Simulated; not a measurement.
# RbNiCl3: the g tensor from first principles

Wanted: g, the zero-field splitting and the hyperfine couplings of RbNiCl3.

Calculated with an electronic-structure code; DFT, PBE+U, plane-wave PAW, PAW set soft_2, collinear spin, scalar-relativistic.

**1. Starting point**

It takes space group P6_3/mmc (No. 194, hexagonal). The conventional cell has a = 6.955 Å, b = 6.955 Å, c = 5.906 Å, α = 90.00°, β = 90.00°, γ = 120.00°. Nearest to Rb lie 12 Cl at 3.48 to 3.64 Å. Ni has 6 Cl at 2.40 Å nearest. Cl has 2 Ni at 2.40 Å and 4 Rb at 3.48 to 3.64 Å nearest. Farther neighbours and most contacts between anions are not listed.

The structure is an entry of the Crystallography Open Database.

The 2 Ni moments of the cell that is run start parallel. In a paramagnet exchange averages the ions' tensors into one line, which the cell's tensor stands for; it tells nothing where the spins pair up instead.

**2. The main run**

One collinear run gives the spin density, also at the nuclei; a second pass then couples the two spin channels by spin-orbit coupling for several directions of the moment, which gives orbital moments and direction energies. U = 5 eV on Ni is meant to offset the tendency of semilocal functionals to spread the spin.

Contents of input.yaml:

```yaml
crystal:
  lattice:
    - [6.955, 0.0, 0.0]
    - [-3.4775, 6.0232066833, 0.0]
    - [0.0, 0.0, 5.906]
  atoms:
    - { symbol: Rb, position: [0.6666666667, 0.3333333333, 0.25] }
    - { symbol: Rb, position: [0.3333333333, 0.6666666667, 0.75] }
    - { symbol: Ni, position: [0.0, 0.0, 0.5], spin: 2.0 }
    - { symbol: Ni, position: [0.0, 0.0, 0.0], spin: 2.0 }
    - { symbol: Cl, position: [0.8434, 0.6868, 0.75] }
    - { symbol: Cl, position: [0.6868, 0.8434, 0.25] }
    - { symbol: Cl, position: [0.8434, 0.1566, 0.75] }
    - { symbol: Cl, position: [0.1566, 0.3132, 0.25] }
    - { symbol: Cl, position: [0.3132, 0.1566, 0.75] }
    - { symbol: Cl, position: [0.1566, 0.8434, 0.25] }
magnetization:
  spin_polarized: true
kpoints:
  mp_grid: { grid: [3, 3, 3] }
scf:
  lower_state_search: "off"
  occupations: { method: fermi_dirac, width: 0.01 }
hamiltonian:
  xc: pbe
  hubbard: [{ species: Ni, l: d, u_eff: 5 }]
output:
  efg:
    contact_densities: true
    quadrupole_moments_barn: { Rb: 0.1335, Ni: 0.162, Cl: -0.08112 }
  forces: true
  eigenstates:
    nscf_kmesh: { grid: [3, 3, 3] }
    top_band: c112
    magnetocrystalline_anisotropy:
      directions:
# [... lines on directions and stored grids left out ...]
```

The run is started by

```sh
$ dft run input.yaml --threads 2 --pin off --max-ram 5120MiB --backend cpu --events-out ev --progress --plain --runs-dir out
```

Numbers of over 12 decimals in the logs are rounded to 6 here.

What it wrote:

```text
[...]
Rb: output.efg is read without spin–orbit coupling, which moves field gradients at and beside such atoms by some per cent and up to a factor of two; PAW files take it under magnetization.noncollinear and magnetization.spin_orbit
Engine: dft, x86_64-unknown-linux-gnu
Pseudopotentials: kind: paw
Pseudopotential: Rb, paw, valence charge 9, recommended cutoff 420 eV (normal), Rb.paw
Pseudopotential: Ni, paw, valence charge 18, recommended cutoff 420 eV (normal), Ni.paw
Pseudopotential: Cl, paw, valence charge 7, recommended cutoff 420 eV (normal), Cl.paw
Functional definition: PBE
  parameter kappa = 0.804
  parameter beta = 0.066725
  exchange = pbe_x(kappa = kappa, mu = beta*pi^2/3)
  correlation = pbe_c(beta = beta)
Crystal: 10 atoms, lattice volume = 247.411 Å³
Basis set: ecut = 420 eV, 4873 PW (Γ), exchange–correlation on 96×96×80 points (8 copies of the dense FFT grid, shifted against one another)
Bands: 60, of which v1, the nominal top of the filled ones, is band 48 counted from 1 (47 counted from 0)
Symmetry: 24 space group operations
Space group: P63/mmc (ITA 194), of the structure as read, at distance tolerance 6.3e-5 Å
Magnetic group: BNS 194.263 (UNI 1493), of the structure as read, at distance tolerance 6.3e-5 Å
k-points: 6 of 27
Non-local potential: Rb, projectors of the file, l = 0: 3, l = 1: 2, l = 2: 2
Non-local potential: Ni, projectors of the file, l = 0: 3, l = 1: 2, l = 2: 3, l = 3: 1
Non-local potential: Cl, projectors of the file, l = 0: 2, l = 1: 2, l = 2: 2
PAW form: soft (Blöchl's): semilocal exchange-correlation on the pseudo side does not see the compensation charge
PAW one-centre angular grid: Rb, 110 points (default); XC on 64 Gauss nodes
PAW one-centre angular grid: Ni, 590 points (default); XC on 64 Gauss nodes
PAW one-centre angular grid: Cl, 110 points (default); XC on 64 Gauss nodes
Initial density: superposition of atomic densities (chi_scale 0.1, normalization cell, long waves kept (reshape's long-wave potential 0.01 eV rms))
Starting moments: Σ|m| = 4 μB on 2 of 10 sites
Initial wavefunctions: pseudopotential atomic-orbital guess
Functional: x = pbe(κ = 0.804, μ = 0.219515), c = pbe(β = 0.066725)
SCF iter   1: F=—  HF=-24715.263380 eV  |F-HF|=—  |Δ(HF+E_count)|=         —  Δρ=1.88e-1 (↑4.01e-2 ↓1.88e-1)  dr2=1.16e2  dr2_m=1.37e1  M=1.229 μB ∫|m|=1.272 μB  β_m=0.30  ethr=3.10e-3  ⟨swp⟩=7.7  Hψ=3035  notcnv=0
preconditioner: auto → Kerker (q_TF=auto, 2.330 Å⁻¹)  [metal: Δε(μ)=0.021 eV  Ē_g=12.249 eV  σ=0.010 eV  W_gap=0.45  n_scr=46 (ndim 8)  ℏωp=20.6 eV  f_vac=0.014  D(μ)=21.19/eV (n_scr^D=276)]
spin=Collinear: Kerker preconditioning applied to the charge; magnetization (m = ρ↑ − ρ↓) channel mixes plain (no charge-response kernel on spin).
SCF iter   2: F=—  HF=-24699.803783 eV  |F-HF|=—  |Δ(HF+E_count)|=    1.55e1  Δρ=3.84e-2 (↑3.84e-2 ↓3.33e-2)  dr2=4.06e0  dr2_m=1.39e0  M=4.000 μB ∫|m|=4.089 μB  β_m=0.30  ethr=3.10e-3  ⟨swp⟩=4.0  Hψ=1857  notcnv=0  defer=73
Mixer restart at iter 2: flushing history
preconditioner: auto → Resta (q_TF=auto, 2.330 Å⁻¹)  ε∞=4.3  [insulator: Δε(μ)=0.764 eV  Ē_g=11.345 eV  σ=0.010 eV  W_gap=1.00  n_scr=46 (ndim 8)  ℏωp=20.6 eV  f_vac=0.013  D(μ)=0.00/eV (n_scr^D=0)  ε∞_Penn≈4.3]
spin=Collinear: Resta preconditioning applied to the charge; magnetization (m = ρ↑ − ρ↓) channel mixes plain (no charge-response kernel on spin).
spin-set hold released at iteration 2 (the charge has settled, or the pull on large starting moments outlasts its swing): the magnetisation degrees of freedom join the quasi-Newton model from the next iteration; the mixer history was flushed
SCF iter   3: F=—  HF=-24699.410046 eV  |F-HF|=—  |Δ(HF+E_count)|=   3.94e-1  Δρ=2.71e-2 (↑1.68e-2 ↓2.71e-2)  dr2=2.06e0  dr2_m=7.24e-1  M=4.000 μB ∫|m|=4.082 μB  β_m=0.49  ethr=3.10e-3  ⟨swp⟩=2.5  Hψ=1461  notcnv=0  defer=86
SCF iter   4: F=—  HF=-24700.953974 eV  |F-HF|=—  |Δ(HF+E_count)|=    1.54e0  Δρ=3.42e-2 (↑1.34e-2 ↓3.42e-2)  dr2=3.86e0  dr2_m=3.08e-1  M=4.000 μB ∫|m|=4.134 μB  β_m=0.41  ethr=2.15e-3  ⟨swp⟩=3.0  Hψ=1272  notcnv=0  defer=85
SCF iter   5: F=—  HF=-24700.860996 eV  |F-HF|=—  |Δ(HF+E_count)|=   9.30e-2  Δρ=1.76e-2 (↑2.71e-3 ↓1.76e-2)  dr2=8.44e-1  dr2_m=1.80e-1  M=4.000 μB ∫|m|=4.128 μB  β_m=0.71  ethr=2.15e-3  ⟨swp⟩=2.4  Hψ=1330  notcnv=0  defer=85
SCF iter   6: F=—  HF=-24701.015032 eV  |F-HF|=—  |Δ(HF+E_count)|=   1.54e-1  Δρ=3.81e-3 (↑9.19e-4 ↓3.81e-3)  dr2=3.86e-2  dr2_m=6.76e-3  M=4.000 μB ∫|m|=4.120 μB  β_m=0.70  ethr=8.79e-4  ⟨swp⟩=3.5  Hψ=1201  notcnv=0  defer=86
SCF iter   7: F=—  HF=-24701.011963 eV  |F-HF|=—  |Δ(HF+E_count)|=   3.07e-3  Δρ=1.66e-3 (↑5.20e-4 ↓1.66e-3)  dr2=9.13e-3  dr2_m=1.00e-3  M=4.000 μB ∫|m|=4.116 μB  β_m=0.85  ethr=4.02e-5  ⟨swp⟩=4.1  Hψ=1173  notcnv=0  defer=82
SCF iter   8: F=—  HF=-24701.012164 eV  |F-HF|=—  |Δ(HF+E_count)|=   2.01e-4  Δρ=2.94e-4 (↑1.14e-4 ↓2.94e-4)  dr2=3.90e-4  dr2_m=4.85e-5  M=4.000 μB ∫|m|=4.114 μB  β_m=0.93  ethr=9.51e-6  ⟨swp⟩=2.8  Hψ=1043  notcnv=0  defer=82
SCF iter   9: F=—  HF=-24701.012201 eV  |F-HF|=—  |Δ(HF+E_count)|=   3.72e-5  Δρ=4.25e-5 (↑2.47e-5 ↓4.25e-5)  dr2=1.21e-5  dr2_m=9.55e-7  M=4.000 μB ∫|m|=4.114 μB  β_m=0.96  ethr=4.06e-7  ⟨swp⟩=2.0  Hψ=1088  notcnv=0  defer=82
SCF iter  10: F=—  HF=-24701.012089 eV  |F-HF|=—  |Δ(HF+E_count)|=   1.13e-4  Δρ=1.61e-5 (↑6.41e-6 ↓1.61e-5)  dr2=5.97e-7  dr2_m=1.20e-7  M=4.000 μB ∫|m|=4.114 μB  β_m=0.98  ethr=1.26e-8  ⟨swp⟩=2.0  Hψ=1084  notcnv=0  defer=82
SCF iter  11: F=—  HF=-24701.012090 eV  |F-HF|=—  |Δ(HF+E_count)|=   8.85e-7  Δρ=7.61e-6 (↑1.88e-6 ↓7.61e-6)  dr2=8.20e-8  dr2_m=3.07e-8  M=4.000 μB ∫|m|=4.114 μB  β_m=0.99  ethr=1.04e-10  ⟨swp⟩=19.3  Hψ=6378  notcnv=0
SCF iter  12: F=-24701.012090 eV  HF=-24701.012090 eV  |F-HF|=2.47e-8  |Δ(HF+E_count)|=   1.63e-7  Δρ=3.89e-6 (↑8.52e-7 ↓3.89e-6)  dr2=4.75e-8  dr2_m=6.49e-9  M=4.000 μB ∫|m|=4.114 μB  ethr=8.55e-11  ⟨swp⟩=8.2  Hψ=4275  notcnv=0
SCF 1 converged in 12 iterations: F = -24701.012090 eV  dr2 = 4.75e-8
  greatest PAW one-centre occupation: 1.002 electrons in one spin orbital (limit 2), on the Ni atom at site 3 (counted from 0), in its partial waves of l = 1
NSCF: frozen V_eff on 6 k-points
Magnetocrystalline anisotropy: 0 of 6 k-points coupled
Magnetocrystalline anisotropy: 6 of 6 k-points coupled
WARN: output.eigenstates.magnetocrystalline_anisotropy: its error can be most of it. The directions' energies differ by 1.01e-4 eV, and taking the induced magnetisation to first order in the spin–orbit coupling leaves an estimated error of 5.64e-5 eV. Compare self-consistent runs with magnetization.spin_orbit
SCF converged after 12 iterations
Magnetization: 4.0000 μB (50.0000 up, 46.0000 down)
Absolute magnetization: 4.1097 μB (∫|ρ↑−ρ↓|, with the PAW one-centre terms)
Spin contamination: 0.0049 ħ² per cell (⟨S²⟩ above its minimum at these occupations)
Per-site moments (μB) at R_I (Å): [(0.00278221, 1.435341), (0.00278221, 1.435341), (1.630986, 0.988178), (1.630986, 0.988178), (0.091732, 0.988178), (0.091732, 0.988178), (0.091732, 0.988178), (0.091732, 0.988178), (0.091732, 0.988178), (0.091732, 0.988178)]
Free energy (F): -24701.012090 eV
Harris-Foulkes:  -24701.012090 eV  (|F-HF|=2.47e-8)
Internal energy: -24701.012090 eV  (E = F + TS)
E sigma→0 (E₀):  -24701.012090 eV
Fermi energy:    5.059636 eV
[...]
--- Forces (eV/Å), atoms counted from 1 ---
  atom   1  Rb     0.00000000    -0.00000000    -0.00000000
  atom   2  Rb     0.00000000     0.00000000     0.00000000
  atom   3  Ni     0.00000000    -0.00000000    -0.00000000
  atom   4  Ni     0.00000000    -0.00000000     0.00000000
  atom   5  Cl     0.00000000    -0.33330511     0.00000000
  atom   6  Cl    -0.28865069    -0.16665255     0.00000000
  atom   7  Cl    -0.28865069     0.16665255     0.00000000
  atom   8  Cl     0.00000000     0.33330511    -0.00000000
  atom   9  Cl     0.28865069     0.16665255    -0.00000000
  atom  10  Cl     0.28865069    -0.16665255    -0.00000000
  max |Σ_I F_I| component: 1.11e-16 eV/Å
--- PAW observables at the nuclei: V_zz in 10²¹ V/m², potentials from the cell's mean, atoms counted from 1 ---
[...]
atom   3  Ni V_zz =    +0.081033   η = 0.0000   by run symmetry: allowed   C_q = +0.3174 MHz
            electrostatic potential = -3562.499637 V   contact ρ = 130389.744059 e/Å³   contact ρ_s (e/Å³): all electrons -1.965581, valence +2.778377
  atom   4  Ni V_zz =    +0.081033   η = 0.0000   by run symmetry: allowed   C_q = +0.3174 MHz
            electrostatic potential = -3562.499637 V   contact ρ = 130389.744059 e/Å³   contact ρ_s (e/Å³): all electrons -1.965581, valence +2.778377
[...]
atom   7  Cl V_zz =    -8.716986   η = 0.2651   by run symmetry: allowed   C_q = +17.0981 MHz
            electrostatic potential = -1774.764393 V   contact ρ = 24095.044464 e/Å³   contact ρ_s (e/Å³): all electrons +0.719647, valence +0.745793
  atom   8  Cl V_zz =    -8.716986   η = 0.2651   by run symmetry: allowed   C_q = +17.0981 MHz
            electrostatic potential = -1774.764393 V   contact ρ = 24095.044464 e/Å³   contact ρ_s (e/Å³): all electrons +0.719647, valence +0.745793
  atom   9  Cl V_zz =    -8.716986   η = 0.2651   by run symmetry: allowed   C_q = +17.0981 MHz
            electrostatic potential = -1774.764393 V   contact ρ = 24095.044464 e/Å³   contact ρ_s (e/Å³): all electrons +0.719647, valence +0.745793
  atom  10  Cl V_zz =    -8.716986   η = 0.2651   by run symmetry: allowed   C_q = +17.0981 MHz
            electrostatic potential = -1774.764393 V   contact ρ = 24095.044464 e/Å³   contact ρ_s (e/Å³): all electrons +0.719647, valence +0.745793
--- Band table (eV; the first three rows and the last of 12) ---
[...]
Occupation matrices written to <dir>
```

Elapsed: 75 s, on 2 threads of Intel Xeon Platinum 8488C (Sapphire Rapids), shared host; peak memory 0.92 GiB.

The cell carries 4.00 μB, S = 1 on each ion. Ni (atom 3) has 6 Cl at 2.40 Å round it and 1.63 μB in its sphere.

Energies and orbital moments by direction:

| direction | energy (meV) | orbital moment (μB) | on atom 4 (μB) |
| --- | --- | --- | --- |
| [1 0 0] | 0.0000 | 0.2900 | 0.1499 |
| [0 1 0] | 0.0000 | 0.2900 | 0.1499 |
| [0 0 1] | 0.1015 | 0.2887 | 0.1490 |
| [1 1 0] | 0.0000 | 0.2900 | 0.1499 |
| [1 0 1] | 0.0509 | 0.2894 | 0.1495 |
| [0 1 1] | 0.0509 | 0.2894 | 0.1495 |
| [1 1 1] | 0.0340 | 0.2896 | 0.1496 |

With g(n) = 2.0023 + L(n)/S, L and S summed over the cell's ions (S = 2), fitted to a symmetric tensor and averaged over the point group, the principal values are:

| g | axis x | axis y | axis z |
| --- | --- | --- | --- |
| 2.1467 | 0.00 | 0.00 | 1.00 |
| 2.1473 | 0.00 | 1.00 | 0.00 |
| 2.1473 | 1.00 | 0.00 | 0.00 |

One ion alone (atom 4, its own sphere) gives 2.152 (mean; the three values lie within 0.002). The cell's tensor adds the ligands' share.

The direction energies differ by no more than the pass's own estimate of its error, or it warns of them, so no D is read from them.

Isotropic hyperfine couplings from the spin density at the nuclei:

| atom | nucleus | atoms with this value | A_iso (MHz) |
| --- | --- | --- | --- |
| 3 | ⁶¹Ni | 2 | 58.2 |
| 5 | ³⁵Cl | 6 | 23.4 |
| 1 | ⁸⁷Rb | 2 | 7.0 |

The ion's own value rests on core polarisation and comes out too small in this program at this level.

**3. The ladder**

No level is known beforehand to be right for these quantities, so the functional, U, numerical settings and the datasets are varied. All functionals run on PAW datasets made for PBE.

Times are on 2 threads of Intel Xeon Platinum 8488C (Sapphire Rapids), shared host.

| run | mesh | time | moment (μB) | g₁ | g₂ | g₃ | D (MHz) | A_iso ⁶¹Ni (MHz) | A_iso ³⁵Cl (MHz) |
| --- | --- | --- | --- | --- | --- | --- | --- | --- | --- |
| PBE+U Ni 5 eV | 3×3×3 | 75 s | 2.00 | 2.1467 | 2.1473 | 2.1473 | - | 58.2 | 23.4 |
| PBE | 3×3×3 | 82 s | 2.00 | 2.1181 | 2.1213 | 2.1213 | 75349 | 59.7 | 26.4 |
| LDA | 3×3×3 | 33 s | 2.00 | 2.1446 | 2.1540 | 2.1540 | 1.8e5 | 53.6 | 26.9 |
| PBE+U Ni 5 eV, coarser mesh | 2×2×2 | 71 s | 2.00 | 2.1467 | 2.1473 | 2.1473 | - | 58.2 | 23.3 |
| PBEsol+U Ni 5 eV | 3×3×3 | 94 s | 2.00 | 2.1653 | 2.1664 | 2.1664 | - | 61.7 | 24.0 |
| PBE+U Ni 5 eV, JTH datasets | 3×3×3 | 4.5 min | 2.00 | 2.1396 | 2.1405 | 2.1405 | - | 58.6 | 23.3 |

**4. A poor choice and what it does**

One setting is now spoilt on purpose, to see whether the program objects and how far the results move.

input.yaml: that of step 2 with these lines changed.

```diff
@@ -37 +37,3 @@
 # [... lines on directions and stored grids left out ...]
+basis:
+  ecutwfc: 200
```

What it wrote:

```text
Warning: basis.ecutwfc = 200 eV is below the records' recommended 420 eV, and the density's cutoff is lower with it unless basis.ecutrho_ratio is high enough to keep the records' density cutoff: compare with a run at a higher cutoff
[...]
Crystal: 10 atoms, lattice volume = 247.411 Å³
Basis set: ecut = 200 eV, 1585 PW (Γ), exchange–correlation on 72×72×60 points (8 copies of the dense FFT grid, shifted against one another)
Bands: 60, of which v1, the nominal top of the filled ones, is band 48 counted from 1 (47 counted from 0)
Symmetry: 24 space group operations
[...]
k-points: 6 of 27
[...]
Starting moments: Σ|m| = 4 μB on 2 of 10 sites
[...]
atom   2  Rb    -0.00000000     0.00000000     0.00000000
  atom   3  Ni     0.00000000     0.00000000     0.00000000
  atom   4  Ni     0.00000000    -0.00000000    -0.00000000
  atom   5  Cl     0.00000000    -0.13958265     0.00000000
  atom   6  Cl    -0.12088212    -0.06979133     0.00000000
  atom   7  Cl    -0.12088212     0.06979133     0.00000000
  atom   8  Cl     0.00000000     0.13958265    -0.00000000
  atom   9  Cl     0.12088212     0.06979133    -0.00000000
  atom  10  Cl     0.12088212    -0.06979133    -0.00000000
  max |Σ_I F_I| component: 1.39e-17 eV/Å
[...]
atom   3  Ni V_zz =    -0.998061   η = 0.0000   by run symmetry: allowed   C_q = -3.9095 MHz
[...]
atom   4  Ni V_zz =    -0.998061   η = 0.0000   by run symmetry: allowed   C_q = -3.9095 MHz
[...]
atom  10  Cl V_zz =    -8.847562   η = 0.2668   by run symmetry: allowed   C_q = +17.3543 MHz
[...]
--- Band table (eV; the first three rows and the last of 12) ---
[...]
Occupation matrices written to <dir>
[key lines of the parts left out:]
SCF converged after 12 iterations
Magnetization: 4.0000 μB (50.0000 up, 46.0000 down)
Free energy (F): -24668.776707 eV
Fermi energy:    4.376921 eV
```

Elapsed: 71 s, on 2 threads; peak memory 0.56 GiB.

The run ends with a warning (cutoff below recommended, gradients without spin orbit), and it is unsound (the cutoff lies far under what the files want): g averages 2.1410 against 2.1471 and A_iso on Ni (atom 3) is 63.6 MHz against 58.2. The fix: keep the cutoff that the datasets recommend.

**5. Results**

| Item | Value |
| --- | --- |
| spin | S = 1 on Ni (as for Ni²⁺ d⁸), 6 Cl at 2.40 Å |
| g | ⊥ 2.1473, ∥ 2.1467 |
| A_iso on Ni, atom 3 | 58.2 MHz (⁶¹Ni) |
| A_iso on Cl, atom 5 | 23.4 MHz (³⁵Cl) |
| A_iso on Rb, atom 1 | 7.0 MHz (⁸⁷Rb), unsettled: 6.7 to 10.6 over the runs |

What this shows: As a paramagnet of local spins, RbNiCl3 has S = 1 on each ion and g = ⊥ 2.1473, ∥ 2.1467 (PBE+U Ni 5 eV); the run puts the contact coupling on Ni at 58 MHz. The shift is positive: in a shell more than half full the orbital moment adds to the spin. The mean g shift is +0.118 at U = 0 eV and +0.145 at U = 5 eV. The run with coarser mesh moves g by 0.0001. Over the levels the principal g values move by up to 0.0472. Other datasets (JTH, at their own cutoff of 2400 eV) move it by 0.0070. Over the levels whose D holds up it spans +2.51 cm⁻¹ (+75.3 GHz) to +5.95 cm⁻¹ (+179 GHz). Orbital moments are counted in the atomic spheres alone, and such calculations usually give late ions like this one too small a g shift. The contact coupling of a d ion comes from core polarisation, which the runs underestimate, at times by more than half, by the functional and perhaps by the program's treatment of the core; the orbital part of the hyperfine coupling isn't included. The parallel pattern is a device, not a claim about the crystal's order. In it the couplings also hold the fields sent by neighbouring ions, which cancel in part in other patterns, so they aren't those of a dilute ion.

[Logs are printed without paths, hosts, clocks, repeated set-up lines and the standing remarks that a program may print on its own settings, such as how far it seeks lower states.]

[Hosts, paths, dates, database ids (printed as entryN), source tags and the programs' standing remarks are cut or masked in the printed files.]

[A later check with an all-electron program, on Mn²⁺ in one crystal, gave about the same coupling, so for Mn the shortfall against experiment is probably not the program's treatment of the core; other ions were not checked so.]
